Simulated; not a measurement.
**Ti_Mg (+1) in a 72-atom cell of MgF2 (P4_2/mnm)**

Wanted: the geometry of Ti_Mg at charge +1 in MgF2 (P4_2/mnm), and the states that it brings. We take a cell of 72 host atoms with 1 Mg taken out and 1 Ti put in.

Calculated with an electronic-structure code; plane-wave PAW DFT, PBEsol; relaxation and single points of a defect supercell at fixed charge in a uniform background.

## 1. Set-up

The cell holds 72 atoms: 23 Mg, 48 F and 1 Ti. Its edges and angles: a = 9.279 Å, b = 9.279 Å, c = 9.191 Å, α = 90.0°, β = 90.0°, γ = 90.0°. It derives from MgF2 (space group P4_2/mnm). Nearest the centre at fractional (0.500, 0.500, 0.667): Ti68 at 0.00 Å, F15 at 1.99 Å, F71 at 1.99 Å, F28 at 2.00 Å, F54 at 2.00 Å, F34 at 2.00 Å, F48 at 2.00 Å, Mg62 at 3.06 Å. The cell carries charge +1.

Known beforehand: the electronic dielectric constant, (2.03, 2.03, 2.06), and the static one, (5.73, 5.73, 4.84), from a response run on this crystal (DFPT, PBEsol) at that run's own cell.

The cell's shortest repeat is 9.2 Å.

The total moment is held at 1 μB.

## 2. Relaxing the atoms, PBEsol

Random displacements of about 0.05 Å break the site symmetry at the start, so that the relaxation can reach a distorted minimum if there is one. Forces are taken at one point at (¼, ¼, ¼). The cell holds 1 electron fewer than the neutral one, with a uniform background that keeps it neutral on the whole. The electron count is odd, so at least one spin is unpaired; this run locks the moment at 1 μB.

Contents of qp1_M1.relax/input.yaml:

```yaml
crystal:
  lattice:
    - [9.27873723, 0.0, 0.0]
    - [0.0, 9.27873723, 0.0]
    - [0.0, 0.0, 9.19092355]
  atoms:
    - { symbol: Mg, position: [0.25, 0.25, 0.16666667] }
    - { symbol: Mg, position: [0.0, 0.0, 0.0] }
    - { symbol: F, position: [0.34826869, 0.34826869, 0.0] }
    - { symbol: F, position: [0.40173131, 0.09826869, 0.16666667] }
    - { symbol: F, position: [0.15173131, 0.15173131, 0.0] }
    - { symbol: F, position: [0.09826869, 0.40173131, 0.16666667] }
    - { symbol: Mg, position: [0.25, 0.25, 0.5] }
    - { symbol: Mg, position: [0.0, 0.0, 0.33333333] }
    - { symbol: F, position: [0.34826869, 0.34826869, 0.33333333] }
    - { symbol: F, position: [0.40173131, 0.09826869, 0.5] }
    - { symbol: F, position: [0.15173131, 0.15173131, 0.33333333] }
    - { symbol: F, position: [0.09826869, 0.40173131, 0.5] }
    - { symbol: Mg, position: [0.25, 0.25, 0.83333333] }
    - { symbol: Mg, position: [0.0, 0.0, 0.66666667] }
    - { symbol: F, position: [0.34826869, 0.34826869, 0.66666667] }
    - { symbol: F, position: [0.40173131, 0.09826869, 0.83333333] }
    - { symbol: F, position: [0.15173131, 0.15173131, 0.66666667] }
    - { symbol: F, position: [0.09826869, 0.40173131, 0.83333333] }
    - { symbol: Mg, position: [0.25, 0.75, 0.16666667] }
    - { symbol: Mg, position: [0.0, 0.5, 0.0] }
    - { symbol: F, position: [0.34826869, 0.84826869, 0.0] }
    - { symbol: F, position: [0.40173131, 0.59826869, 0.16666667] }
    - { symbol: F, position: [0.15173131, 0.65173131, 0.0] }
    - { symbol: F, position: [0.09826869, 0.90173131, 0.16666667] }
    - { symbol: Mg, position: [0.25, 0.75, 0.5] }
    - { symbol: Mg, position: [0.0, 0.5, 0.33333333] }
    - { symbol: F, position: [0.34826869, 0.84826869, 0.33333333] }
    - { symbol: F, position: [0.40173131, 0.59826869, 0.5] }
    - { symbol: F, position: [0.15173131, 0.65173131, 0.33333333] }
    - { symbol: F, position: [0.09826869, 0.90173131, 0.5] }
    - { symbol: Mg, position: [0.25, 0.75, 0.83333333] }
    - { symbol: Mg, position: [0.0, 0.5, 0.66666667] }
    - { symbol: F, position: [0.34826869, 0.84826869, 0.66666667] }
    - { symbol: F, position: [0.40173131, 0.59826869, 0.83333333] }
    - { symbol: F, position: [0.15173131, 0.65173131, 0.66666667] }
    - { symbol: F, position: [0.09826869, 0.90173131, 0.83333333] }
    - { symbol: Mg, position: [0.75, 0.25, 0.16666667] }
    - { symbol: Mg, position: [0.5, 0.0, 0.0] }
    - { symbol: F, position: [0.84826869, 0.34826869, 0.0] }
    - { symbol: F, position: [0.90173131, 0.09826869, 0.16666667] }
    - { symbol: F, position: [0.65173131, 0.15173131, 0.0] }
    - { symbol: F, position: [0.59826869, 0.40173131, 0.16666667] }
    - { symbol: Mg, position: [0.75, 0.25, 0.5] }
    - { symbol: Mg, position: [0.5, 0.0, 0.33333333] }
    - { symbol: F, position: [0.84826869, 0.34826869, 0.33333333] }
    - { symbol: F, position: [0.90173131, 0.09826869, 0.5] }
    - { symbol: F, position: [0.65173131, 0.15173131, 0.33333333] }
    - { symbol: F, position: [0.59826869, 0.40173131, 0.5] }
    - { symbol: Mg, position: [0.75, 0.25, 0.83333333] }
    - { symbol: Mg, position: [0.5, 0.0, 0.66666667] }
    - { symbol: F, position: [0.84826869, 0.34826869, 0.66666667] }
    - { symbol: F, position: [0.90173131, 0.09826869, 0.83333333] }
    - { symbol: F, position: [0.65173131, 0.15173131, 0.66666667] }
    - { symbol: F, position: [0.59826869, 0.40173131, 0.83333333] }
    - { symbol: Mg, position: [0.75, 0.75, 0.16666667] }
    - { symbol: Mg, position: [0.5, 0.5, 0.0] }
    - { symbol: F, position: [0.84826869, 0.84826869, 0.0] }
    - { symbol: F, position: [0.90173131, 0.59826869, 0.16666667] }
    - { symbol: F, position: [0.65173131, 0.65173131, 0.0] }
    - { symbol: F, position: [0.59826869, 0.90173131, 0.16666667] }
    - { symbol: Mg, position: [0.75, 0.75, 0.5] }
    - { symbol: Mg, position: [0.5, 0.5, 0.33333333] }
    - { symbol: F, position: [0.84826869, 0.84826869, 0.33333333] }
    - { symbol: F, position: [0.90173131, 0.59826869, 0.5] }
    - { symbol: F, position: [0.65173131, 0.65173131, 0.33333333] }
    - { symbol: F, position: [0.59826869, 0.90173131, 0.5] }
    - { symbol: Mg, position: [0.75, 0.75, 0.83333333] }
    - { symbol: Ti, position: [0.5, 0.5, 0.66666667], spin: 1.0 }
    - { symbol: F, position: [0.84826869, 0.84826869, 0.66666667] }
    - { symbol: F, position: [0.90173131, 0.59826869, 0.83333333] }
    - { symbol: F, position: [0.65173131, 0.65173131, 0.66666667] }
    - { symbol: F, position: [0.59826869, 0.90173131, 0.83333333] }
  host:
    repeats: [2, 2, 3]
    atoms:
      - { symbol: Mg, position: [0.5, 0.5, 0.5] }
      - { symbol: Mg, position: [0.0, 0.0, 0.0] }
      - { symbol: F, position: [0.69653738, 0.69653738, 0.0] }
      - { symbol: F, position: [0.80346262, 0.19653738, 0.5] }
      - { symbol: F, position: [0.30346262, 0.30346262, 0.0] }
      - { symbol: F, position: [0.19653738, 0.80346262, 0.5] }
total_charge: 1
basis:
  ecutwfc: 420
  xc_grid: 2
hamiltonian:
  xc: pbesol
  pseudopotentials: { kind: paw, paw: { folder: soft_1 }, xc_functional: pbe }
kpoints:
  mp_grid: { grid: [1, 1, 1], shift: [0.25, 0.25, 0.25] }
magnetization:
  spin_polarized: true
  initial_magnetization: 1
  spin_locking: { lock_magnetization: hard }
scf:
  occupations: { method: fixed }
  max_iter: 80
output:
  forces: true
  charged_corrections:
    epsilon: [2.03, 2.03, 2.06]
    static_epsilon: [5.73, 5.73, 4.84]
    defect_position: [0.5, 0.5, 0.666667]
relax:
  f_tol: 0.02
  max_steps: 80
  random_displacement: { amplitude: 0.05, seed: 2445 }
checkpoint:
  write: "../qp1_M1.relax.run"
  compress: false
  write_wavefunctions: true
  write_every: 100000
```

The run is started by

```sh
$ dft run input.yaml --threads 4 --pin off --max-ram 15073MiB --backend cpu --events-out ev --progress --plain --runs-dir out
```

Numbers of over 12 decimals in the logs are rounded to 6 here.

The program printed:

```text
[... repeated set-up lines and file paths are left out, and long positions are rounded to six places ...]
Engine: dft, aarch64-unknown-linux-gnu
Pseudopotentials: kind: paw
Pseudopotential: Mg, paw, valence charge 10, recommended cutoff 420 eV (normal), soft_1/Mg.paw
Pseudopotential: F, paw, valence charge 7, recommended cutoff 420 eV (normal), soft_1/F.paw
Pseudopotential: Ti, paw, valence charge 12, recommended cutoff 420 eV (normal), soft_1/Ti.paw
Functional definition: PBEsol
  exchange = pbesol_x
  correlation = pbesol_c
Crystal: 72 atoms, lattice volume = 791.292 Å³
Basis set: ecut = 420 eV, 15483 PW (Γ), exchange–correlation on 128×128×128 points (8 copies of the dense FFT grid, shifted against one another)
Bands: 361, of which v1, the nominal top of the filled ones, is band 289 counted from 1 (288 counted from 0)
Symmetry: 1 space group operations
k-points: 1
Non-local potential: Mg, projectors of the file, l = 0: 3, l = 1: 2, l = 2: 1
Non-local potential: F, projectors of the file, l = 0: 2, l = 1: 2, l = 2: 1
Non-local potential: Ti, projectors of the file, l = 0: 3, l = 1: 2, l = 2: 3, l = 3: 1
PAW form: soft (Blöchl's): semilocal exchange-correlation on the pseudo side does not see the compensation charge
PAW frozen core: Mg, regenerated for the run's functional, and the local potential with it (the file was generated under x = pbe(κ = 0.804, μ = 0.219515), c = pbe(β = 0.066725))
PAW frozen core: F, regenerated for the run's functional, and the local potential with it (the file was generated under x = pbe(κ = 0.804, μ = 0.219515), c = pbe(β = 0.066725))
PAW frozen core: Ti, regenerated for the run's functional, and the local potential with it (the file was generated under x = pbe(κ = 0.804, μ = 0.219515), c = pbe(β = 0.066725))
PAW one-centre angular grid: Mg, 110 points (default); XC on 64 Gauss nodes
PAW one-centre angular grid: F, 110 points (default); XC on 64 Gauss nodes
PAW one-centre angular grid: Ti, 590 points (default); XC on 64 Gauss nodes
Initial density: superposition of atomic densities (chi_scale 0.1, normalization cell, long waves kept (reshape's long-wave potential 0.12 eV rms))
Starting moments: Σ|m| = 1 μB on 1 of 72 sites
Initial wavefunctions: pseudopotential atomic-orbital guess
Functional: x = pbesol(κ = 0.804, μ = 0.123457), c = pbesol(β = 0.046)
SCF iter   1: F=—  HF=-85024.959956 eV  |F-HF|=—  |Δ(HF+E_count)|=         —  Δρ=6.53e-2 (↑6.53e-2 ↓6.30e-2)  dr2=1.02e2  dr2_m=2.19e-1  M=1.000 μB ∫|m|=1.468 μB  β_m=0.30  ethr=3.10e-3  ⟨swp⟩=4.0  Hψ=2136  notcnv=0  defer=139
preconditioner: auto → Resta (q_TF=auto, 2.588 Å⁻¹)  ε∞=3.1  [insulator: Δε(μ)=0.280 eV  Ē_g=17.767 eV  n_scr=250 (ndim 8)  ℏωp=25.9 eV  f_vac=0.003  ε∞_Penn≈3.1]
spin=Collinear: Resta preconditioning applied to the charge; magnetization (m = ρ↑ − ρ↓) channel mixes plain (no charge-response kernel on spin).
SCF iter   2: F=—  HF=-85005.257346 eV  |F-HF|=—  |Δ(HF+E_count)|=    1.97e1  Δρ=3.55e-2 (↑3.55e-2 ↓3.43e-2)  dr2=2.95e1  dr2_m=1.62e-1  M=1.000 μB ∫|m|=1.098 μB  β_m=0.39  ethr=3.10e-3  ⟨swp⟩=3.0  Hψ=1323  notcnv=0  defer=139
SCF iter   3: F=—  HF=-84998.987044 eV  |F-HF|=—  |Δ(HF+E_count)|=    6.27e0  Δρ=1.86e-2 (↑1.86e-2 ↓1.81e-2)  dr2=1.00e1  dr2_m=4.47e-2  M=1.000 μB ∫|m|=1.118 μB  β_m=0.55  ethr=3.10e-3  ⟨swp⟩=2.0  Hψ=1225  notcnv=0  defer=135
SCF iter   4: F=—  HF=-84996.638348 eV  |F-HF|=—  |Δ(HF+E_count)|=    2.35e0  Δρ=4.98e-3 (↑4.98e-3 ↓4.96e-3)  dr2=8.49e-1  dr2_m=9.27e-4  M=1.000 μB ∫|m|=1.096 μB  β_m=0.60  ethr=1.74e-3  ⟨swp⟩=2.0  Hψ=1306  notcnv=0  defer=140
SCF iter   5: F=—  HF=-84996.464158 eV  |F-HF|=—  |Δ(HF+E_count)|=   1.74e-1  Δρ=1.86e-3 (↑1.86e-3 ↓1.80e-3)  dr2=9.70e-2  dr2_m=4.07e-4  M=1.000 μB ∫|m|=1.094 μB  β_m=0.67  ethr=1.47e-4  ⟨swp⟩=2.0  Hψ=1168  notcnv=0  defer=141
SCF iter   6: F=—  HF=-84996.479000 eV  |F-HF|=—  |Δ(HF+E_count)|=   1.48e-2  Δρ=6.69e-4 (↑6.69e-4 ↓5.99e-4)  dr2=8.89e-3  dr2_m=1.97e-4  M=1.000 μB ∫|m|=1.092 μB  β_m=0.84  ethr=1.68e-5  ⟨swp⟩=2.0  Hψ=970  notcnv=0  defer=141
SCF iter   7: F=—  HF=-84996.489742 eV  |F-HF|=—  |Δ(HF+E_count)|=   1.07e-2  Δρ=3.36e-4 (↑3.36e-4 ↓2.72e-4)  dr2=1.46e-3  dr2_m=7.77e-5  M=1.000 μB ∫|m|=1.092 μB  β_m=0.77  ethr=1.54e-6  ⟨swp⟩=2.0  Hψ=1237  notcnv=0  defer=141
SCF iter   8: F=—  HF=-84996.489813 eV  |F-HF|=—  |Δ(HF+E_count)|=   7.07e-5  Δρ=1.87e-4 (↑1.87e-4 ↓8.89e-5)  dr2=2.14e-4  dr2_m=5.47e-5  M=1.000 μB ∫|m|=1.092 μB  β_m=0.89  ethr=2.53e-7  ⟨swp⟩=2.0  Hψ=1122  notcnv=0  defer=141
SCF iter   9: F=—  HF=-84996.489947 eV  |F-HF|=—  |Δ(HF+E_count)|=   1.34e-4  Δρ=1.34e-4 (↑1.34e-4 ↓5.74e-5)  dr2=9.38e-5  dr2_m=2.87e-5  M=1.000 μB ∫|m|=1.092 μB  β_m=0.94  ethr=3.72e-8  ⟨swp⟩=2.0  Hψ=1122  notcnv=0  defer=141
SCF iter  10: F=—  HF=-84996.489981 eV  |F-HF|=—  |Δ(HF+E_count)|=   3.43e-5  Δρ=9.39e-5 (↑9.39e-5 ↓7.06e-5)  dr2=1.05e-4  dr2_m=7.28e-6  M=1.000 μB ∫|m|=1.092 μB  β_m=0.89  ethr=1.63e-8  ⟨swp⟩=3.0  Hψ=1172  notcnv=0  defer=141
SCF iter  11: F=—  HF=-84996.489970 eV  |F-HF|=—  |Δ(HF+E_count)|=   1.05e-5  Δρ=4.43e-5 (↑4.43e-5 ↓2.76e-5)  dr2=2.39e-5  dr2_m=2.04e-6  M=1.000 μB ∫|m|=1.091 μB  β_m=0.85  ethr=1.63e-8  ⟨swp⟩=2.0  Hψ=1122  notcnv=0  defer=141
SCF iter  12: F=—  HF=-84996.489971 eV  |F-HF|=—  |Δ(HF+E_count)|=   1.10e-6  Δρ=2.31e-5 (↑2.31e-5 ↓1.02e-5)  dr2=4.57e-6  dr2_m=7.90e-7  M=1.000 μB ∫|m|=1.091 μB  β_m=0.92  ethr=1.73e-9  ⟨swp⟩=4.0  Hψ=2083  notcnv=0
SCF iter  13: F=—  HF=-84996.489974 eV  |F-HF|=—  |Δ(HF+E_count)|=   2.82e-6  Δρ=1.36e-5 (↑1.36e-5 ↓8.46e-6)  dr2=1.54e-6  dr2_m=2.25e-7  M=1.000 μB ∫|m|=1.091 μB  β_m=0.95  ethr=7.91e-10  ⟨swp⟩=4.0  Hψ=1837  notcnv=0
SCF iter  14: F=-84996.489974 eV  HF=-84996.489974 eV  |F-HF|=1.03e-7  |Δ(HF+E_count)|=   5.11e-8  Δρ=8.23e-6 (↑8.23e-6 ↓3.25e-6)  dr2=3.37e-7  dr2_m=1.12e-7  M=1.000 μB ∫|m|=1.091 μB  ethr=2.67e-10  ⟨swp⟩=3.0  Hψ=1701  notcnv=0
SCF 1 converged in 14 iterations: F = -84996.489974 eV  dr2 = 3.37e-7
  greatest PAW one-centre occupation: 1.000 electrons in one spin orbital (limit 2), on the Mg atom at site 31 (counted from 0), in its partial waves of l = 0
relax step   1: F+E_penalty+E_count = -84996.48997423 eV  Δ(F+E_penalty+E_count) = +0.000e0 eV  max|allowed force component| = 1.770e0 eV/Å  Δτ_max = 0.0000 Å  (14 SCF iters, dr2 threshold 1.00e-5 eV, accepted)
[... the SCF cycles and remarks between the steps are left out from here to the last step ...]
relax step   2: F+E_penalty+E_count = -84997.18450237 eV  Δ(F+E_penalty+E_count) = -6.945e-1 eV  max|allowed force component| = 1.083e0 eV/Å  Δτ_max = 0.0534 Å  (8 SCF iters, dr2 threshold 1.00e-4 eV, accepted)
relax step   3: F+E_penalty+E_count = -84997.73029460 eV  Δ(F+E_penalty+E_count) = -5.458e-1 eV  max|allowed force component| = 7.288e-2 eV/Å  Δτ_max = 0.0832 Å  (8 SCF iters, dr2 threshold 7.34e-5 eV, accepted)
SCF iter   1: F=—  HF=-84997.731625 eV  |F-HF|=—  |Δ(HF+E_count)|=         —  Δρ=6.33e-4 (↑6.33e-4 ↓5.44e-4)  dr2=4.26e-3  dr2_m=3.18e-4  M=1.000 μB ∫|m|=1.091 μB  β_m=0.30  ethr=9.97e-6  ⟨swp⟩=5.0  Hψ=1507  notcnv=0  defer=141
SCF iter   2: F=—  HF=-84997.731330 eV  |F-HF|=—  |Δ(HF+E_count)|=   2.95e-4  Δρ=4.51e-4 (↑4.51e-4 ↓3.86e-4)  dr2=2.17e-3  dr2_m=1.60e-4  M=1.000 μB ∫|m|=1.092 μB  β_m=0.65  ethr=7.38e-7  ⟨swp⟩=1.5  Hψ=774  notcnv=0  defer=141
SCF iter   3: F=—  HF=-84997.731100 eV  |F-HF|=—  |Δ(HF+E_count)|=   2.30e-4  Δρ=4.40e-5 (↑4.40e-5 ↓4.38e-5)  dr2=3.58e-5  dr2_m=1.70e-7  M=1.000 μB ∫|m|=1.092 μB  β_m=0.62  ethr=3.76e-7  ⟨swp⟩=2.0  Hψ=1123  notcnv=0  defer=141
SCF iter   4: F=—  HF=-84997.732979 eV  |F-HF|=—  |Δ(HF+E_count)|=   1.88e-3  Δρ=1.72e-5 (↑1.72e-5 ↓1.65e-5)  dr2=4.12e-6  dr2_m=2.79e-8  M=1.000 μB ∫|m|=1.092 μB  β_m=0.71  ethr=6.21e-9  ⟨swp⟩=2.5  Hψ=1082  notcnv=0  defer=134
SCF iter   5: F=—  HF=-84997.732981 eV  |F-HF|=—  |Δ(HF+E_count)|=   1.91e-6  Δρ=5.03e-6 (↑5.03e-6 ↓4.98e-6)  dr2=4.90e-7  dr2_m=5.58e-9  M=1.000 μB ∫|m|=1.092 μB  β_m=0.75  ethr=7.14e-10  ⟨swp⟩=2.0  Hψ=1084  notcnv=0  defer=134
SCF iter   6: F=-84997.732981 eV  HF=-84997.732981 eV  |F-HF|=8.70e-9  |Δ(HF+E_count)|=   1.59e-7  Δρ=1.58e-6 (↑1.58e-6 ↓1.34e-6)  dr2=5.21e-8  dr2_m=1.23e-9  M=1.000 μB ∫|m|=1.092 μB  ethr=1.73e-11  ⟨swp⟩=4.0  Hψ=2133  notcnv=0
SCF 4 converged in 6 iterations: F = -84997.732981 eV  dr2 = 5.21e-8
relax step   4: F+E_penalty+E_count = -84997.73298076 eV  Δ(F+E_penalty+E_count) = -2.686e-3 eV  max|allowed force component| = 1.438e-2 eV/Å  Δτ_max = 0.0094 Å  (6 SCF iters, accepted)
NSCF: frozen V_eff on 1 k-points
the band table was solved once a step of the walk had ended and its energy, with any forces and stress, was formed, with the checks that follow a solve (3009 applications of the Hamiltonian). They found nothing against the state; [...]
SCF converged after 6 iterations
Stability checked in part: among states of this total moment the steps that led to this state did not find it unstable. No probe was made; neither looks for a lower state of another moment (fixed_total_moment; see scf.lower_state_search)
Magnetization: 1.0000 μB (289.0000 up, 288.0000 down)
Absolute magnetization: 1.0852 μB (∫|ρ↑−ρ↓|, with the PAW one-centre terms)
Spin contamination: 0.0018 ħ² per cell (⟨S²⟩ above its minimum at these occupations)
Per-site moments (μB) at R_I (Å): [(4.22820659856573e-7, 0.820088), (9.022247699782358e-9, 0.817651), (2.6927009989572603e-5, 0.818278), [... 69 left out ...]
Free energy (F): -84997.732981 eV
Harris-Foulkes:  -84997.732981 eV  (|F-HF|=8.70e-9)
Internal energy: -84997.732981 eV  (E = F + TS)
E sigma→0 (E₀):  -84997.732981 eV
Fermi energy:    6.695796 (↑ 6.695796, ↓ 2.290113) eV
--- Per-component energies (eV) ---
  E_band       = -9739.060522
  E_kinetic    = 11442.284791
  E_local      = -65655.672079  (includes V_loc(G=0)·N_el)
  E_nonlocal   = 8752.429732
  E_hartree    = 23011.864488
  E_xc         = -4386.737849
  E_vxc        = -5661.926197  (∫ρ·V_xc dr)
  E_paw        = -17199.980536  (= ΣΔE_a)
  E_vpaw       = -4639.938598  (= ΣTr[D̂ρ^β])
  E_aug_tail   = 0.030679  (compensation charges beyond the density's cutoff)
  E_ewald      = -40965.482671
  E_core_change = 3.530466  (= ΣΔE_core)
  E_smearing   = -0.000000  (= −TS)
  E_closure    = 0.000000  (closes the sum)
  E_deformation_potential = 13.018109  (in the stress; not in F)
  Σ components = -84997.732981   (vs F -84997.732981, Δ=0.00e0)
--- Forces (eV/Å), atoms counted from 1 ---
  atom   1  Mg    -0.00010080    -0.00090062    -0.00018894
  atom   2  Mg     0.00073459     0.00011425    -0.00000880
  [... 12 atoms left out ...]
  atom  15  F      0.01055352     0.01015375    -0.00046275
  [... 12 atoms left out ...]
  atom  28  F     -0.00040490    -0.00021531     0.01381790
  [... 5 atoms left out ...]
  atom  34  F      0.00024059     0.00062214    -0.01372235
  atom  35  F     -0.00400896     0.00129782    -0.00039781
  [... 12 atoms left out ...]
  atom  48  F     -0.00009610    -0.00055108     0.01438422
  [... 5 atoms left out ...]
  atom  54  F     -0.00055714     0.00105973    -0.01396526
  [... 1 atom left out ...]
  atom  56  Mg     0.00006906    -0.00069012    -0.00192015
  [... 5 atoms left out ...]
  atom  62  Mg    -0.00038058    -0.00033867     0.00421037
  [... 5 atoms left out ...]
  atom  68  Ti     0.00008920     0.00108473    -0.00056927
  [... 2 atoms left out ...]
  atom  71  F     -0.01152852    -0.01084506     0.00170624
  [... 1 atom left out ...]
  max |Σ_I F_I| component: 1.58e-4 eV/Å
--- Charged-cell corrections in eV (Makov–Payne, q = +1.000 e, ε = [5.730, 5.730, 4.840]) ---
  F (periodic)     = -84997.732981  (uncorrected; the corrections below are reported, never added to it)
  E_corr1          = +0.406973  (monopole, q²α_M/2ε̄L, of the cell on which ε is isotropic)
  F Makov-Payne    = -84997.326008  (F + E_corr1; no measured alignment; for a localised charge, not one spread in a band: unchecked)
  no potential alignment in this run, which stands beside a crystal: run the host's input off dft write-host-input, and read the two finished runs by dft place-levels (neither reads a slab, a wire or a sheet, whose cell leaves a vacuum)
--- Band table (eV) ---
  k-point 0 ↑: bands = ["-68.2423", "-68.2406", "-68.1657", "-68.1652", [... 353 left out ...] "17.8345", "17.8487", "17.9038", "17.9251"]
  k-point 0 ↓: bands = ["-68.2417", "-68.2401", "-68.1657", "-68.1652", [... 353 left out ...] "17.8425", "17.8488", "17.9075", "17.9309"]
--- Relaxed structure (4 steps of the walk, 4 accepted, 0 SCFs on fresh bases) ---
  F+E_penalty+E_count = -84997.73298076 eV   max|allowed force component| = 1.438e-2 eV/Å
  atoms:
    - { symbol: Mg, position: [0.250727, 0.250053, 0.166745] }
    - { symbol: Mg, position: [8.198308164446265e-5, -0.000577, 0.001561] }
    [... 12 atoms left out ...]
    - { symbol: F, position: [0.352889, 0.352150, 0.666738] }
    [... 12 atoms left out ...]
    - { symbol: F, position: [0.402996, 0.596524, 0.500049] }
    [... 5 atoms left out ...]
    - { symbol: F, position: [0.402969, 0.596505, 0.833336] }
    - { symbol: F, position: [0.154331, 0.649738, 0.666719] }
    [... 12 atoms left out ...]
    - { symbol: F, position: [0.597280, 0.402330, 0.500025] }
    [... 5 atoms left out ...]
    - { symbol: F, position: [0.597273, 0.402305, 0.833365] }
    [... 1 atom left out ...]
    - { symbol: Mg, position: [0.500096, 0.499420, 0.005240] }
    [... 5 atoms left out ...]
    - { symbol: Mg, position: [0.500127, 0.499419, 0.328119] }
    [... 5 atoms left out ...]
    - { symbol: Ti, position: [0.500130, 0.499393, 0.666694] }
    [... 2 atoms left out ...]
    - { symbol: F, position: [0.647372, 0.646668, 0.666664] }
    [... 1 atom left out ...]
```

It took 2.4 min on 4 threads of Arm Neoverse V2, shared host; peak memory 3.2 GiB.

The steps of the relaxation:

```
step  energy less that of the first step (eV)  largest force component (eV/Å)
   1                                   0.0000                          1.7701
   2                                  -0.6945                          1.0834
   3                                  -1.2403                          0.0729
   4                                  -1.2430                          0.0144
```

The atoms that moved most (Å, from the sites as typed, ahead of the random displacement, the mean shift of all atoms taken out):

```
atom      dx      dy      dz  length
Mg13  -0.039  -0.039   0.037   0.066
Mg61   0.039   0.039  -0.037   0.066
Mg67   0.039   0.039   0.037   0.066
 Mg7  -0.039  -0.039  -0.036   0.066
 F15   0.042   0.041   0.000   0.059
 F71  -0.042  -0.042   0.000   0.059
Mg62   0.000   0.000  -0.048   0.048
Mg56   0.000   0.000   0.048   0.048
```

The largest force component ends at 0.0144 eV/Å, within the tolerance of 0.02 eV/Å. The energy fell by 1.24 eV, counted from the randomly displaced start.

Neighbours of Ti68 at the end:

```
atom  distance (Å)
 F15         1.932
 F71         1.932
 F48         1.993
 F28         1.993
 F34         1.993
 F54         1.993
Mg56         3.112
Mg62         3.112
```

[end of part 1 of 2]

[Logs are printed without paths, hosts, clocks, repeated set-up lines and the standing remarks that a program may print on its own settings, such as how far it seeks lower states.]

[Hosts, paths, dates, database ids (printed as entryN), source tags and the programs' standing remarks are cut or masked in the printed files.]

[A defect's name tells the site on which it was built; relaxed atoms can leave that site.]

[For some hosts the program warned that the k-mesh of the response run may be too coarse for force constants and the static dielectric constant; such warnings are not shown here.]
